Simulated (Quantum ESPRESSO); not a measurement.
# Cr2CdSe4: parallel and opposed starts

A self-consistent run ends on one state, which hangs on the start. Several orders of Cr2CdSe4 are started in Quantum ESPRESSO and their energies compared.

Program: Quantum ESPRESSO 7.5. Level of theory: PBE with U = 3.5 eV on Cr d (ortho-atomic projectors); plane waves with GBRV 1.5 PBE potentials, no spin-orbit coupling. Results are calculated unless marked as measured.

Most raw output is cut from this account.

### Step 1. The structure

Symmetry: Fd-3m, No. 227, cubic system. Conventional cell: a = 10.740 Å, b = 10.740 Å, c = 10.740 Å, α = 90.00°, β = 90.00°, γ = 90.00°. Cr has 6 Se at 2.54 Å nearest. Nearest to Cd lie 4 Se at 2.59 Å. Nearest to Se lie 3 Cr at 2.54 Å and 1 Cd at 2.59 Å. Farther neighbours and most contacts between anions are not listed.

The cell comes from the Crystallography Open Database.

### Step 2. Run 1 (ferro ++++)

The signs are those of the starting moments on the seeded atoms, the atoms that are given a moment.

Contents of pw.in:

```
&CONTROL
  calculation = 'scf'
  prefix = 'pwscf'
  outdir = './tmp'
  pseudo_dir = './pseudo'
  disk_io = 'nowf'
/
&SYSTEM
  ibrav = 0
  celldm(1) = 8
  nat = 14
  ntyp = 3
  ecutwfc = 40
  ecutrho = 280
  nbnd = 88
  occupations = 'smearing'
  smearing = 'fd'
  degauss = 0.00734986
  nspin = 2
  starting_magnetization(1) = 0.2143
  starting_magnetization(2) = 0
  starting_magnetization(3) = 0
/
&ELECTRONS
  conv_thr = 2.8d-08
  electron_maxstep = 150
  mixing_beta = 0.3
/
ATOMIC_SPECIES
Cr     51.9961 cr_pbe_v1.5.uspp.F.UPF
Cd    112.4140 cd_pbe_v1.uspp.F.UPF
Se     78.9710 se_pbe_v1.uspp.F.UPF
CELL_PARAMETERS alat
   0.0000000000000    1.2684786611550    1.2684786611550
   1.2684786611550    0.0000000000000    1.2684786611550
   1.2684786611550    1.2684786611550    0.0000000000000
ATOMIC_POSITIONS crystal
Cr      0.6250000000    0.6250000000    0.6250000000
Cr      0.1250000000    0.6250000000    0.6250000000
Cr      0.6250000000    0.6250000000    0.1250000000
Cr      0.6250000000    0.1250000000    0.6250000000
Cd      0.0000000000    0.0000000000    0.0000000000
Cd      0.2500000000    0.2500000000    0.2500000000
Se      0.3894000000    0.3894000000    0.3894000000
Se      0.4182000000    0.8606000000    0.8606000000
Se      0.3894000000    0.3894000000    0.8318000000
Se      0.8606000000    0.4182000000    0.8606000000
Se      0.8318000000    0.3894000000    0.3894000000
Se      0.8606000000    0.8606000000    0.8606000000
Se      0.3894000000    0.8318000000    0.3894000000
Se      0.8606000000    0.8606000000    0.4182000000
K_POINTS automatic
6 6 6 0 0 0
HUBBARD {ortho-atomic}
U Cr-3d 3.5000
```

Run with:

```
> OMP_NUM_THREADS=1 mpirun -n 4 pw.x -nk 4 -in pw.in > pw.out
```

It took 3 min on 4 MPI ranks of Intel Xeon 6975P-C (Granite Rapids), shared host; peak memory 1.8 GiB; 12 min of CPU time.

Spin moment in the atom's sphere by atom:

```
atom  spin moment in the atom's sphere (μB)
 Cr1                                   3.15
 Cr2                                   3.15
 Cr3                                   3.15
 Cr4                                   3.15
 Cd5                                  -0.01
 Cd6                                  -0.01
 Se7                                  -0.17
 Se8                                  -0.17
 Se9                                  -0.17
Se10                                  -0.17
Se11                                  -0.17
Se12                                  -0.17
Se13                                  -0.17
Se14                                  -0.17
```

Numbers from this step:

```
smearing term TS       : 0.01735 eV
magnetization          : 12.00 μB
absolute magnetization : 16.10 μB
final state            : ferromagnetic
```

### Step 3. Start 2: antiferro ++−−

pw.in, as its differences from that of step 2:

```diff
@@ -11,6 +11,6 @@
   nat = 14
-  ntyp = 3
+  ntyp = 4
   ecutwfc = 40
   ecutrho = 280
-  nbnd = 88
+  nbnd = 82
   occupations = 'smearing'
@@ -20,4 +20,5 @@
   starting_magnetization(1) = 0.2143
-  starting_magnetization(2) = 0
+  starting_magnetization(2) = -0.2143
   starting_magnetization(3) = 0
+  starting_magnetization(4) = 0
 /
@@ -29,3 +30,4 @@
 ATOMIC_SPECIES
-Cr     51.9961 cr_pbe_v1.5.uspp.F.UPF
+Cr1    51.9961 cr_pbe_v1.5.uspp.F.UPF
+Cr2    51.9961 cr_pbe_v1.5.uspp.F.UPF
 Cd    112.4140 cd_pbe_v1.uspp.F.UPF
@@ -37,6 +39,6 @@
 ATOMIC_POSITIONS crystal
-Cr      0.6250000000    0.6250000000    0.6250000000
-Cr      0.1250000000    0.6250000000    0.6250000000
-Cr      0.6250000000    0.6250000000    0.1250000000
-Cr      0.6250000000    0.1250000000    0.6250000000
+Cr1     0.6250000000    0.6250000000    0.6250000000
+Cr1     0.1250000000    0.6250000000    0.6250000000
+Cr2     0.6250000000    0.6250000000    0.1250000000
+Cr2     0.6250000000    0.1250000000    0.6250000000
 Cd      0.0000000000    0.0000000000    0.0000000000
@@ -54,2 +56,3 @@
 HUBBARD {ortho-atomic}
-U Cr-3d 3.5000
+U Cr1-3d 3.5000
+U Cr2-3d 3.5000
```

Elapsed: 8.5 min, on 4 MPI ranks; peak memory 2.6 GiB; 33 min of CPU time.

Spin moment in the atom's sphere by atom:

```
atom  spin moment in the atom's sphere (μB)
 Cr1                                   3.09
 Cr2                                   3.09
 Cr3                                  -3.09
 Cr4                                  -3.09
 Cd5                                   0.00
 Cd6                                   0.00
 Se7                                   0.05
 Se8                                   0.05
 Se9                                  -0.05
Se10                                  -0.05
Se11                                   0.05
Se12                                   0.05
Se13                                  -0.05
Se14                                  -0.05
```

Numbers from this step:

| Item | Value |
| --- | --- |
| smearing term TS | 0.01022 eV |
| magnetization | 0 μB |
| absolute magnetization | 15.15 μB |
| final state | antiferromagnetic |

### Step 4. Start 3: ferri +++−

pw.in, as its differences from that of step 3:

```diff
@@ -14,3 +14,3 @@
   ecutrho = 280
-  nbnd = 82
+  nbnd = 85
   occupations = 'smearing'
@@ -41,3 +41,3 @@
 Cr1     0.1250000000    0.6250000000    0.6250000000
-Cr2     0.6250000000    0.6250000000    0.1250000000
+Cr1     0.6250000000    0.6250000000    0.1250000000
 Cr2     0.6250000000    0.1250000000    0.6250000000
```

The job ended after 6.4 min (4 MPI ranks; peak memory 2.3 GiB; 25 min of CPU time).

Spin moment in the atom's sphere by atom:

```
atom  spin moment in the atom's sphere (μB)
 Cr1                                   3.12
 Cr2                                   3.12
 Cr3                                   3.12
 Cr4                                  -3.06
 Cd5                                   0.00
 Cd6                                   0.00
 Se7                                  -0.06
 Se8                                  -0.06
 Se9                                  -0.06
Se10                                  -0.17
Se11                                  -0.06
Se12                                  -0.06
Se13                                  -0.17
Se14                                  -0.06
```

Numbers from this step:

```yaml
smearing_term_ts: 0.01192 eV
magnetization: 6.003 μB
absolute_magnetization: 15.39 μB
final_state: ferrimagnetic
```

### Step 5. Energies of the orders

An order is kept where moments of 0.15 μB or more survive with the typed signs; meshes match where a doubled cell samples the same k points as the first cell.

Ferrimagnetic means that a moment over 0.15 μB on a transition or rare-earth metal, induced ones included, opposes the net moment. Orders:

```
         start        final state  typed order kept  energy over the lowest (meV a seeded atom)  largest site moment (μB)  net moment (μB a cell of the first run)  mesh matched  CPU time (s)
    ferro ++++      ferromagnetic               yes                                           0                     3.151                                       12           yes         720.1
antiferro ++--  antiferromagnetic               yes                                       68.27                     3.093                                        0           yes          2001
    ferri +++-      ferrimagnetic               yes                                       51.27                     3.122                                    6.003           yes          1504
```

### Step 6. The lowest state again, with its states saved

pw.in, as its differences from that of step 4:

```diff
@@ -5,3 +5,3 @@
   pseudo_dir = './pseudo'
-  disk_io = 'nowf'
+  disk_io = 'low'
 /
@@ -11,6 +11,6 @@
   nat = 14
-  ntyp = 4
+  ntyp = 3
   ecutwfc = 40
   ecutrho = 280
-  nbnd = 85
+  nbnd = 92
   occupations = 'smearing'
@@ -20,5 +20,4 @@
   starting_magnetization(1) = 0.2143
-  starting_magnetization(2) = -0.2143
+  starting_magnetization(2) = 0
   starting_magnetization(3) = 0
-  starting_magnetization(4) = 0
 /
@@ -30,4 +29,3 @@
 ATOMIC_SPECIES
-Cr1    51.9961 cr_pbe_v1.5.uspp.F.UPF
-Cr2    51.9961 cr_pbe_v1.5.uspp.F.UPF
+Cr     51.9961 cr_pbe_v1.5.uspp.F.UPF
 Cd    112.4140 cd_pbe_v1.uspp.F.UPF
@@ -39,6 +37,6 @@
 ATOMIC_POSITIONS crystal
-Cr1     0.6250000000    0.6250000000    0.6250000000
-Cr1     0.1250000000    0.6250000000    0.6250000000
-Cr1     0.6250000000    0.6250000000    0.1250000000
-Cr2     0.6250000000    0.1250000000    0.6250000000
+Cr      0.6250000000    0.6250000000    0.6250000000
+Cr      0.1250000000    0.6250000000    0.6250000000
+Cr      0.6250000000    0.6250000000    0.1250000000
+Cr      0.6250000000    0.1250000000    0.6250000000
 Cd      0.0000000000    0.0000000000    0.0000000000
@@ -56,3 +54,2 @@
 HUBBARD {ortho-atomic}
-U Cr1-3d 3.5000
-U Cr2-3d 3.5000
+U Cr-3d 3.5000
```

Run time: 3.1 min. Hardware: 4 MPI ranks; peak memory 1.8 GiB; 12 min of CPU time.

Read from the output:

| Item | Value |
| --- | --- |
| smearing term TS | 0.01734 eV |
| magnetization | 12.00 μB |
| absolute magnetization | 16.10 μB |
| final state | ferromagnetic |
| largest moment | 3.151 μB |

### Step 7. Projections on atomic orbitals

projwfc.x projects the saved states on orthogonalised atomic orbitals of the pseudopotential files.

Wall time 4.4 s (4 MPI ranks); peak memory 0.74 GiB.

```
atom  moment in the sphere (μB)  Löwdin moment (μB)  Löwdin charge (e)
 Cr1                      3.151               3.557             12.945
 Cr2                      3.151               3.557             12.945
 Cr3                      3.151               3.557             12.945
 Cr4                      3.151               3.557             12.945
 Cd5                     -0.009              -0.008             12.020
 Cd6                     -0.009              -0.008             12.020
 Se7                     -0.173              -0.305              6.433
 Se8                     -0.173              -0.305              6.433
 Se9                     -0.173              -0.305              6.433
Se10                     -0.173              -0.305              6.433
Se11                     -0.173              -0.305              6.433
Se12                     -0.173              -0.305              6.433
Se13                     -0.173              -0.305              6.433
Se14                     -0.173              -0.305              6.433
```

### Step 8. Occupations of the corrected shells in the lowest state

Occupations of the Hubbard shells:

```
block  type  shell  spin  electrons             occupation numbers
    1    Cr     3d    up       3.95  0.509 0.509 0.971 0.980 0.980
    1    Cr     3d  down     0.4619  0.029 0.029 0.031 0.186 0.186
    2    Cr     3d    up       3.95  0.509 0.509 0.971 0.980 0.980
    2    Cr     3d  down     0.4619  0.029 0.029 0.031 0.186 0.186
    3    Cr     3d    up       3.95  0.509 0.509 0.971 0.980 0.980
    3    Cr     3d  down     0.4619  0.029 0.029 0.031 0.186 0.186
    4    Cr     3d    up       3.95  0.509 0.509 0.971 0.980 0.980
    4    Cr     3d  down     0.4619  0.029 0.029 0.031 0.186 0.186
```

### Step 9. What came out

```json
{
 "lowest state found": "ferromagnetic (from ferro ++++)",
 "largest site moment": "3.15 μB",
 "next state with moments": "ferrimagnetic, 51.3 meV a seeded atom higher"
}
```

In words: The largest moment reads 3.15 μB in the sphere and 3.56 μB by Löwdin projection; a site moment hangs on how space is shared out. This is the lowest of 3 collinear or spinless starts, no proof of the ground state. Energies are free energies at an electronic temperature of 1160 K, which lowers moments and differences where the moments are itinerant.

[Logs and program files are shortened in this print: banners, set-up blocks, solver, clock and traceback lines can be left out without a mark of their own.]

[Logs are printed without paths, hosts, clocks, repeated set-up lines and the standing remarks that a program may print on its own settings, such as how far it seeks lower states.]

[Hosts, paths, dates, database ids (printed as entryN), source tags and the programs' standing remarks are cut or masked in the printed files.]

[Where a cell is said to come from a database of computed structures, the database is the Materials Project.]
